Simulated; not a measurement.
Planning a run of the program on ZrO2 (P4_2/nmc). The input:

```yaml
crystal:
  lattice:
    - [3.6500415, 0.0, 0.0]
    - [0.0, 3.6500415, 0.0]
    - [0.0, 0.0, 5.177]
  atoms:
    - { symbol: Zr, position: [0.0, 0.0, 0.0] }
    - { symbol: Zr, position: [0.5, 0.5, 0.5] }
    - { symbol: O, position: [0.0, 0.5, 0.1964336148] }
    - { symbol: O, position: [0.0, 0.5, 0.6964336148] }
    - { symbol: O, position: [0.5, 0.0, 0.3035663852] }
    - { symbol: O, position: [0.5, 0.0, 0.8035663852] }
kpoints:
  mp_grid: { grid: [4, 4, 4] }
  band_path:
    path:
      - [0.0, 0.0, 0.0]
      - [0.0, 0.5, 0.0]
      - [0.5, 0.5, 0.0]
      - [0.0, 0.0, 0.5]
      - [0.0, 0.5, 0.5]
      - [0.5, 0.5, 0.5]
      - [0.2, 0.2, 0.0]
    npoints: 1
hamiltonian:
  xc: hse06
  pseudopotentials: { kind: paw, paw: { folder: soft_1 } }
scf:
  occupations: { method: fixed }
  n_extra_bands: 6
output:
  eigenvalues: true
```

```sh
dft run input.yaml --threads 4 --pin off --max-ram 138240MiB --backend cuda --events-out ev --progress --plain --runs-dir out --devices 1 --max-vram 26GiB
```

Estimate wall time and host memory on 1 × NVIDIA H100 80GB HBM3 (shared by 3 runs) with 4 threads of AMD EPYC 7R13 (Zen 3), shared host.

It took 21 s; on shared hardware allow 10 s to 41 s. Peak host memory was 1.3 GiB. The sizes that set the cost: 1337 plane waves a state, 18 irreducible k points and 14 SCF cycles.

Exact exchange couples every pair of k points and filled bands, so it costs far more than a semilocal run.

[Paths, hosts, dates, memory and timing lines, banners, echoed tables and standing remarks are left out of the program output.]

[Logs are printed without paths, hosts, clocks, repeated set-up lines and the standing remarks that a program may print on its own settings, such as how far it seeks lower states.]

[Runs of the session that timed out or met a known fault of the program may be left out.]

[Cells called generated may have been cut or substituted from an entry of the Crystallography Open Database or the Materials Project.]

[Hosts, paths, dates, database ids (printed as entryN), source tags and the programs' standing remarks are cut or masked in the printed files.]
